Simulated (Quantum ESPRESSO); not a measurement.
# Mo L₃ ELNES/XANES of SrMoO3 (Pm-3m) from DFT

Aim: the near-edge shape at the Mo L₃ edge of SrMoO3 (Pm-3m), and what the core hole does to it.

Calculated with Quantum ESPRESSO 7.5; X-ray absorption near-edge structure, plane-wave PAW PBEsol, one-electron final states by a Lanczos continued fraction.

**1. Set-up**

It takes space group Pm-3m (No. 221, cubic). Conventional cell: a = 4.081 Å, b = 4.081 Å, c = 4.081 Å, α = 90.00°, β = 90.00°, γ = 90.00°. Nearest to Mo lie 6 O at 2.04 Å. Sr has 12 O at 2.89 Å nearest. O has 2 Mo at 2.04 Å and 4 Sr at 2.89 Å nearest. Farther neighbours and most contacts between anions are not listed.

**2. The field without a hole**

The ground state comes first: it tells whether the system has a gap, which decides how the excited electron is treated.

File scf.in:

```
&control
   calculation='scf', prefix='x', pseudo_dir='../pp', outdir='tmp', tprnfor=.true.
/
&system
   ibrav=0, nat=5, ntyp=3, nbnd=26
   ecutwfc=51, ecutrho=360
   occupations='smearing', smearing='mv', degauss=0.015
/
&electrons
   conv_thr=5.0e-08, electron_maxstep=120
   mixing_beta=0.5
/
ATOMIC_SPECIES
Mo3 1.0 Mo.pbesol-spn-kjpaw.UPF
Sr 1.0 Sr.pbesol-spn-kjpaw.UPF
O 1.0 O.pbesol-n-kjpaw.UPF
CELL_PARAMETERS angstrom
  4.08057900 0.00000000 0.00000000
  0.00000000 4.08057900 0.00000000
  0.00000000 0.00000000 4.08057900
ATOMIC_POSITIONS crystal
Mo3  0.00000000 0.00000000 0.00000000
Sr   0.50000000 0.50000000 0.50000000
O    0.00000000 0.00000000 0.50000000
O    0.00000000 0.50000000 0.00000000
O    0.50000000 0.00000000 0.00000000
K_POINTS automatic
7 7 7 0 0 0
```

File Mo.pbesol-spn-kjpaw.ld1.in:

```
&input
   title='Mo', zed=42., rel=1, iswitch=3, dft='PBESOL',
   config='[Kr] 5s2 5p0 4d4'
/
&inputp
   file_pseudopw='Mo.pbesol-spn-kjpaw.UPF', author='',
   lpaw=.true.,
   pseudotype=3,
   lloc=-1,
   rcloc=1.4,
   which_augfun='PSQ',
   rmatch_augfun_nc=.true.,
   nlcc=.true.,
   new_core_ps=.true.,
   rcore=1.2,
   tm=.true.,
   lgipaw_reconstruction=.true., use_paw_as_gipaw=.true.
/
6
4S  1  0  2.00  0.00  1.10  1.15  0.0
5S  2  0  2.00  0.00  1.10  1.15  0.0
4P  2  1  6.00  0.00  1.00  1.60  0.0
5P  3  1  0.00 -2.50  1.00  1.60  0.0
4D  3  2  4.00  0.00  1.30  1.60  0.0
4D  3  2  0.00  1.00  1.30  1.60  0.0
```

File Sr.pbesol-spn-kjpaw.ld1.in:

```
&input
   title='Sr', zed=38., rel=1, iswitch=3, dft='PBESOL',
   config='[Kr] 5s2 5p0 4d-1'
/
&inputp
   file_pseudopw='Sr.pbesol-spn-kjpaw.UPF', author='',
   lpaw=.true.,
   pseudotype=3,
   lloc=-1,
   rcloc=1.9,
   which_augfun='PSQ',
   rmatch_augfun_nc=.true.,
   nlcc=.true.,
   new_core_ps=.true.,
   rcore=1.2,
   tm=.true.,
   lgipaw_reconstruction=.true., use_paw_as_gipaw=.true.
/
6
4S  1  0  2.00  0.00  1.30  1.50  0.0
5S  2  0  2.00  0.00  1.30  1.50  0.0
4P  2  1  6.00  0.00  1.40  1.60  0.0
5P  3  1  0.00  0.00  1.40  1.60  0.0
4D  3  2  0.00  0.05  1.20  1.70  0.0
4D  3  2  0.00  1.00  1.20  1.70  0.0
```

File O.pbesol-n-kjpaw.ld1.in:

```
&input
   title='O', zed=8., rel=1, iswitch=3, dft='PBESOL',
   config='[He] 2s2 2p4'
/
&inputp
   file_pseudopw='O.pbesol-n-kjpaw.UPF', author='',
   lpaw=.true.,
   pseudotype=3,
   lloc=-1,
   rcloc=1.1,
   which_augfun='PSQ',
   rmatch_augfun_nc=.true.,
   nlcc=.true.,
   new_core_ps=.true.,
   rcore=0.7,
   tm=.true.,
   lgipaw_reconstruction=.true., use_paw_as_gipaw=.true.
/
4
2S  1  0  2.00  0.00  1.00  1.30  0.0
2S  1  0  0.00  1.00  1.00  1.30  0.0
2P  2  1  4.00  0.00  0.90  1.35  0.0
2P  2  1  0.00  0.05  0.90  1.35  0.0
```

Started as:

```bash
$ OMP_NUM_THREADS=1 mpirun --oversubscribe --bind-to none -np 4 pw.x -nk 4 -in scf.in > scf.out
```

The log of the run:

```text
     [... banner and references ...]
using ibrav=0 with symmetry is DISCOURAGED, use correct ibrav instead

     G-vector sticks info
     --------------------

     Using Slab Decomposition

     bravais-lattice index     =            0
     lattice parameter (alat)  =       7.7112  a.u.
     unit-cell volume          =     458.5239 (a.u.)^3
     number of atoms/cell      =            5
     number of atomic types    =            3
     number of electrons       =        42.00
     number of Kohn-Sham states=           26
     kinetic-energy cutoff     =      51.0000  Ry
     charge density cutoff     =     360.0000  Ry
     scf convergence threshold =      5.0E-08
     mixing beta               =       0.5000
     number of iterations used =            8  plain     mixing
     Exchange-correlation= SLA  PW   PSX  PSC
                           (   1   4  10   8   0   0   0)

     celldm(1)=   7.711177  celldm(2)=   0.000000  celldm(3)=   0.000000
     celldm(4)=   0.000000  celldm(5)=   0.000000  celldm(6)=   0.000000

     crystal axes: (cart. coord. in units of alat)
               a(1) = (   1.000000   0.000000   0.000000 )
               a(2) = (   0.000000   1.000000   0.000000 )
               a(3) = (   0.000000   0.000000   1.000000 )

     reciprocal axes: (cart. coord. in units 2 pi/alat)
               b(1) = (  1.000000  0.000000  0.000000 )
               b(2) = (  0.000000  1.000000  0.000000 )
               b(3) = (  0.000000  0.000000  1.000000 )

     PseudoPot. #1 for Mo:     Pseudo is Projector augmented-wave + core cor, Zval = 14.0

     PseudoPot. #2 for Sr:     Pseudo is Projector augmented-wave + core cor, Zval = 10.0

     ../pp/O.pbesol-n-kjpaw.UPF
     Pseudo is Projector augmented-wave + core cor, Zval =  6.0
     Shape of augmentation charge: PSQ
     Using radial grid of 1095 points,  4 beta functions with:
                l(1) =   0
                l(2) =   0
                l(3) =   1
                l(4) =   1
     Q(r) pseudized with 0 coefficients

     atomic species   valence    mass     pseudopotential
     Mo3              14.00     1.00000     Mo( 1.00)
     Sr               10.00     1.00000     Sr( 1.00)
     O                 6.00     1.00000     O ( 1.00)

     48 Sym. Ops., with inversion, found

   Cartesian axes

     site n.     atom                  positions (alat units)
         1        Mo3    tau(   1) = (   0.0000000   0.0000000   0.0000000  )
         2        Sr     tau(   2) = (   0.5000000   0.5000000   0.5000000  )
         3        O      tau(   3) = (   0.0000000   0.0000000   0.5000000  )
         4        O      tau(   4) = (   0.0000000   0.5000000   0.0000000  )
         5        O      tau(   5) = (   0.5000000   0.0000000   0.0000000  )

     number of k points=    20  Marzari-Vanderbilt smearing, width (Ry)=  0.0150
                       cart. coord. in units 2pi/alat
        k(    1) = (   0.0000000   0.0000000   0.0000000), wk =   0.0058309
        k(    2) = (   0.0000000   0.0000000   0.1428571), wk =   0.0349854
        k(    3) = (   0.0000000   0.0000000   0.2857143), wk =   0.0349854
        k(    4) = (   0.0000000   0.0000000   0.4285714), wk =   0.0349854
        k(    5) = (   0.0000000   0.1428571   0.1428571), wk =   0.0699708
[...]
k(   18) = (   0.2857143   0.2857143   0.4285714), wk =   0.1399417
        k(   19) = (   0.2857143   0.4285714   0.4285714), wk =   0.1399417
        k(   20) = (   0.4285714   0.4285714   0.4285714), wk =   0.0466472

     Dense  grid:    52923 G-vectors     FFT dimensions: (  48,  48,  48)

     Smooth grid:    22647 G-vectors     FFT dimensions: (  36,  36,  36)

     Initial potential from superposition of free atoms

     starting charge      41.9921, renormalised to      42.0000
     Starting wfcs are   30 randomized atomic wfcs
     Checking if some PAW data can be deallocated...

[...]
iteration #  2     ecut=    51.00 Ry     beta= 0.50
     Davidson diagonalization with overlap
     ethr =  3.66E-03,  avg # of iterations =  4.5

     total energy              =    -739.47346136 Ry
     estimated scf accuracy    <       2.03324059 Ry

     iteration #  3     ecut=    51.00 Ry     beta= 0.50
     Davidson diagonalization with overlap
     ethr =  3.66E-03,  avg # of iterations =  2.0

     total energy              =    -739.80236963 Ry
     estimated scf accuracy    <       0.09371215 Ry

     iteration #  4     ecut=    51.00 Ry     beta= 0.50
     Davidson diagonalization with overlap
     ethr =  2.23E-04,  avg # of iterations =  7.2

     total energy              =    -739.85756940 Ry
     estimated scf accuracy    <       0.01464958 Ry

     iteration #  5     ecut=    51.00 Ry     beta= 0.50
     Davidson diagonalization with overlap
     ethr =  3.49E-05,  avg # of iterations =  8.2

     total energy              =    -739.86181094 Ry
     estimated scf accuracy    <       0.00673445 Ry

[...]
total energy              =    -739.86269468 Ry
[...]
iteration # 17     ecut=    51.00 Ry     beta= 0.50
     Davidson diagonalization with overlap
     ethr =  1.80E-09,  avg # of iterations =  2.1

     total energy              =    -739.86269371 Ry
     estimated scf accuracy    <       0.00000147 Ry

     iteration # 18     ecut=    51.00 Ry     beta= 0.50
     Davidson diagonalization with overlap
     ethr =  1.80E-09,  avg # of iterations =  5.5

     total energy              =    -739.86269404 Ry
     estimated scf accuracy    <       0.00000280 Ry

     iteration # 19     ecut=    51.00 Ry     beta= 0.50
     Davidson diagonalization with overlap
     ethr =  1.80E-09,  avg # of iterations =  4.2

     End of self-consistent calculation

          k = 0.0000 0.0000 0.0000 (  2801 PWs)   bands (ev):

   -50.2464 -24.3796 -24.3796 -24.3796 -23.4712  -7.5879  -6.9366  -6.9366
    -5.4496  -5.4496  -5.4496   6.8843   6.8843   6.8843   8.3213   8.3213
     8.3213   8.8232   8.8232   8.8232  10.6282  10.6282  10.6282  13.8100
    13.8100  14.3554

          k = 0.0000 0.0000 0.1429 (  2849 PWs)   bands (ev):

   -50.2468 -24.3917 -24.3794 -24.3794 -23.4675  -7.5883  -6.9317  -6.8933
    -5.4448  -5.4448  -5.3612   6.5057   6.8630   6.8630   8.0028   8.0028
[...]
14.4456  14.8375

          k = 0.0000 0.0000 0.2857 (  2818 PWs)   bands (ev):

[...]
15.2932  15.6001

          k = 0.0000 0.0000 0.4286 (  2830 PWs)   bands (ev):

[...]
15.9764  16.1507

          k = 0.0000 0.1429 0.1429 (  2833 PWs)   bands (ev):

[...]
14.9237  15.1664

[...]
k = 0.2857 0.2857 0.4286 (  2833 PWs)   bands (ev):

[...]
16.6038  16.7935

          k = 0.2857 0.4286 0.4286 (  2831 PWs)   bands (ev):

[...]
16.6377  16.6978

          k = 0.4286 0.4286 0.4286 (  2836 PWs)   bands (ev):

   -50.2445 -24.4287 -24.4286 -24.4286 -23.4400  -6.5481  -6.4416  -6.4416
    -5.5804  -5.5804  -5.4949   4.7288   4.7288   4.9635   5.5427   5.6268
     5.6268   9.2178   9.2178   9.2905  13.7775  13.8115  13.8115  16.0577
    16.0577  16.0800

     the Fermi energy is    12.3687 ev

!    total energy              =    -739.86269446 Ry
     total all-electron energy =    -14899.546133 Ry
     estimated scf accuracy    <       0.00000002 Ry
     smearing contrib. (-TS)   =      -0.00188789 Ry
     internal energy E=F+TS    =    -739.86080657 Ry

     The total energy is F=E-TS. E is the sum of the following terms:
     one-electron contribution =     -79.00108636 Ry
     hartree contribution      =      64.78584634 Ry
     xc contribution           =     -59.51598435 Ry
     ewald contribution        =    -227.55185056 Ry
     one-center paw contrib.   =    -438.57773165 Ry

     convergence has been achieved in  19 iterations

     Forces acting on atoms (cartesian axes, Ry/au):

     atom    1 type  1   force =     0.00000000    0.00000000    0.00000000
     atom    2 type  2   force =     0.00000000    0.00000000    0.00000000
     atom    3 type  3   force =     0.00000000    0.00000000    0.00000000
     atom    4 type  3   force =     0.00000000    0.00000000    0.00000000
     atom    5 type  3   force =     0.00000000    0.00000000    0.00000000

     Total force =     0.000000     Total SCF correction =     0.000000

     XML data file, charge density, pseudopotentials, collected wavefunctions

=------------------------------------------------------------------------------=
   JOB DONE.
=------------------------------------------------------------------------------=
```

Elapsed: 25 s, on 4 MPI ranks of Intel Xeon Platinum 8488C (Sapphire Rapids), shared host; peak memory 0.13 GiB; 1.7 min of CPU time.

Absorbing atoms carry a label of their own (element plus a letter or digit), as the spectrum program needs them as separate species.

The mesh shows no gap, so the system is treated as a metal and the core electron is put at the Fermi level (neutral cell).

**3. Spectrum without a core hole, Mo atom 1**

Without a hole the spectrum is the empty density of states of the right symmetry on the absorber, weighted by matrix elements. It needs only the small cell and serves as the baseline.

The absorber has 6 O at 2.04 Å (octahedral, site symmetry m-3m).

File xspectra.in:

```
&input_xspectra
   calculation='xanes_dipole', edge='L3'
   prefix='x', outdir='tmp', xiabs=1, xe0=12.3687
   xonly_plot=.false., x_save_file='xanes.sav'
   xniter=3000, xcheck_conv=20, xerror=0.005
   xcoordcrys=.false., xepsilon(1)=1, xepsilon(2)=0, xepsilon(3)=0
/
&plot
   xnepoint=413, xemin=-10, xemax=45, terminator=.true., cut_occ_states=.true.
   xgamma=0.4
/
&pseudos
   filecore='../Mo.wfc'
/
&cut_occ
   cut_desmooth=0.1, cut_stepl=0.05, cut_stepu=0.05, cut_ierror=1e-5
/
6 6 6 0 0 0
```

Started as:

```bash
$ OMP_NUM_THREADS=1 mpirun --oversubscribe --bind-to none -np 4 xspectra.x -nk 4 -in xspectra.in > xspectra.out
```

The log of the run:

```text
     [... banner and references ...]
Reading input_file

     calculation: xanes_dipole

     xepsilon  [cartesian coordinates]:   1.000000   0.000000   0.000000

     xonly_plot: FALSE
        => complete calculation: Lanczos + spectrum plot

     filecore (core-wavefunction file): ../Mo.wfc

     main plot parameters:
        cut_occ_states: TRUE
        gamma_mode:  constant
        -> using xgamma [eV]:  0.40
        xemin [eV]: -10.00
        xemax [eV]:  45.00
        xnepoint:  413
        xe0 [eV]:  12.368700 (energy zero read in input file)

[...]
Results of STEP 1 successfully written in x_save_file
     x_save_file name:
     ->  xanes.sav
     x_save_file version:  2

     ... End STEP 1 ...

     ... Begin STEP 2 ...

     The spectrum is calculated using the following parameters:
        xe0 [eV]:   12.3687
        the occupied states are elimintate from the spectrum
        xemin [eV]: -10.00
        xemax [eV]:  45.00
        xnepoint:  413
        constant broadening parameter [eV]:    0.400
        Core level energy [eV]:  -2520.
         (from electron binding energy of neutral atoms in X-ray data booklet)

     Cross-section successfully written in xanes.dat

     ... End STEP 2 ...

                                END JOB XSpectra
```

It took 78 s on 4 MPI ranks; peak memory 0.11 GiB; 5.2 min of CPU time.

The core hole lives too briefly for so narrow a line (tabulated full width 1.8 eV). The run keeps xgamma small, and the tables are broadened afterwards: Lorentzian half width 0.89 eV up to 4 eV, rising linearly to 1.75 eV at 25 eV (not a setting of the program: the run's 0.4 eV curve was folded afterwards with a further Lorentzian).

The Mo L₃ spectrum, Mo atom 1, no core hole (energy from the energy zero of the input (xe0, at the border of filled and empty states); intensity scaled to a mean of 1 over the first 20 eV; folded afterwards to Lorentzian half width 0.89 eV up to 4 eV, rising linearly to 1.75 eV at 25 eV; the points at xe0, where the cut of filled states can leave a spike, are interpolated):

| E (eV) | intensity |
| --- | --- |
| -2.0 | 0.47 |
| -1.5 | 0.66 |
| -1.0 | 1.00 |
| -0.5 | 1.61 |
| 0.0 | 2.54 |
| 0.5 | 3.22 |
| 1.0 | 3.21 |
| 1.5 | 2.79 |
| 2.0 | 2.43 |
| 2.5 | 2.24 |
| 3.0 | 2.13 |
| 3.5 | 1.97 |
| 4.0 | 1.82 |
| 4.5 | 1.76 |
| 5.0 | 1.72 |
| 5.5 | 1.65 |
| 6.0 | 1.39 |
| 6.5 | 1.04 |
| 7.0 | 0.75 |
| 7.5 | 0.55 |
| 8.0 | 0.43 |
| 8.5 | 0.36 |
| 9.0 | 0.33 |
| 9.5 | 0.31 |
| 10.0 | 0.30 |
| 10.5 | 0.31 |
| 11.0 | 0.32 |
| 11.5 | 0.34 |
| 12.0 | 0.36 |
| 12.5 | 0.36 |
| 13.0 | 0.36 |
| 13.5 | 0.36 |
| 14.0 | 0.37 |
| 14.5 | 0.39 |
| 15.0 | 0.41 |
| 15.5 | 0.43 |
| 16.0 | 0.45 |
| 16.5 | 0.47 |
| 17.0 | 0.49 |
| 17.5 | 0.50 |
| 18.0 | 0.50 |
| 18.5 | 0.49 |
| 19.0 | 0.48 |
| 19.5 | 0.46 |
| 20.0 | 0.43 |
| 20.5 | 0.40 |
| 21.0 | 0.37 |
| 21.5 | 0.34 |
| 22.0 | 0.32 |
| 22.5 | 0.31 |
| 23.0 | 0.30 |
| 23.5 | 0.30 |
| 24.0 | 0.31 |
| 24.5 | 0.32 |
| 25.0 | 0.34 |
| 25.5 | 0.36 |
| 26.0 | 0.38 |
| 26.5 | 0.41 |
| 27.0 | 0.43 |
| 27.5 | 0.45 |
| 28.0 | 0.46 |
| 28.5 | 0.47 |
| 29.0 | 0.48 |
| 29.5 | 0.48 |
| 30.0 | 0.50 |
| 30.5 | 0.52 |
| 31.0 | 0.54 |
| 31.5 | 0.55 |
| 32.0 | 0.55 |

Main maxima below 30 eV (height): 0.7 eV (3.30) and 17.6 eV (0.50). At an L edge the dipole rule selects empty d (and weakly s) states on the absorber, and the strong line at the onset measures the empty part of its d band.

**4. Reference energy of the supercell**

The photon energy needs a difference of total energies, so the cell and mesh of the coming hole run are first run without a hole.

File scf.in:

```
&control
   calculation='scf', prefix='x', pseudo_dir='../pp', outdir='tmp', tprnfor=.true.
/
&system
   ibrav=0, nat=10, ntyp=3, nbnd=52
   ecutwfc=51, ecutrho=360
   occupations='smearing', smearing='mv', degauss=0.015
/
&electrons
   conv_thr=1.0e-07, electron_maxstep=120
   mixing_beta=0.5
/
ATOMIC_SPECIES
Mo 1.0 Mo.pbesol-spn-kjpaw.UPF
Sr 1.0 Sr.pbesol-spn-kjpaw.UPF
O 1.0 O.pbesol-n-kjpaw.UPF
CELL_PARAMETERS angstrom
  4.08057900 0.00000000 4.08057900
  0.00000000 4.08057900 4.08057900
  0.00000000 -4.08057900 4.08057900
ATOMIC_POSITIONS crystal
Mo   0.00000000 0.00000000 0.00000000
Mo   0.00000000 0.50000000 0.50000000
Sr   0.50000000 0.25000000 0.75000000
Sr   0.50000000 0.75000000 0.25000000
O    0.00000000 0.25000000 0.25000000
O    0.00000000 0.75000000 0.75000000
O    0.00000000 0.25000000 0.75000000
O    0.00000000 0.75000000 0.25000000
O    0.50000000 0.75000000 0.75000000
O    0.50000000 0.25000000 0.25000000
K_POINTS automatic
6 6 6 0 0 0
```

Started as:

```bash
$ OMP_NUM_THREADS=1 mpirun --oversubscribe --bind-to none -np 4 pw.x -nk 4 -in scf.in > scf.out
```

The log of the run:

```text
     [... banner and references ...]
[banner, memory and clock lines left out]
Found identity + (  0.0000 -0.5000 -0.5000) symmetry
     This is a supercell, fractional translations are disabled
     using ibrav=0 with symmetry is DISCOURAGED, use correct ibrav instead

     G-vector sticks info

     bravais-lattice index     =            0
     lattice parameter (alat)  =      10.9053  a.u.
     unit-cell volume          =     917.0478 (a.u.)^3
[...]
atom    3 type  2   force =     0.00000000    0.00000000    0.00000000
[...]
atom    9 type  3   force =    -0.00000500   -0.00000000   -0.00000000
     atom   10 type  3   force =     0.00000500   -0.00000000   -0.00000000

     Total force =     0.000012     Total SCF correction =     0.000080
     SCF correction compared to forces is large: reduce conv_thr to get better values

     XML data file, charge density, pseudopotentials, collected wavefunctions
[key lines of the parts left out:]
!    total energy              =   -1479.73199251 Ry
the Fermi energy is    12.4710 ev
convergence has been achieved in  16 iterations
```

It took 61 s on 4 MPI ranks; peak memory 0.24 GiB; 4.1 min of CPU time.

Reference energy: -405437.395 eV with the cores included.

[end of part 1 of 3]

[Banner, clock and machine lines of the logs are left out without a mark of their own.]

[Logs are printed without paths, hosts, clocks, repeated set-up lines and the standing remarks that a program may print on its own settings, such as how far it seeks lower states.]

[Hosts, paths, dates, database ids (printed as entryN), source tags and the programs' standing remarks are cut or masked in the printed files.]

[Lists of maxima count a maximum above −3 eV only where it reaches 4 % of the highest in the window and stands out from its surroundings by 2 % of it (1.5 % where it reaches 55 %); shoulders and weaker maxima are passed over, and of the rest the first, up to two pre-edge ones and the few strongest are named.]
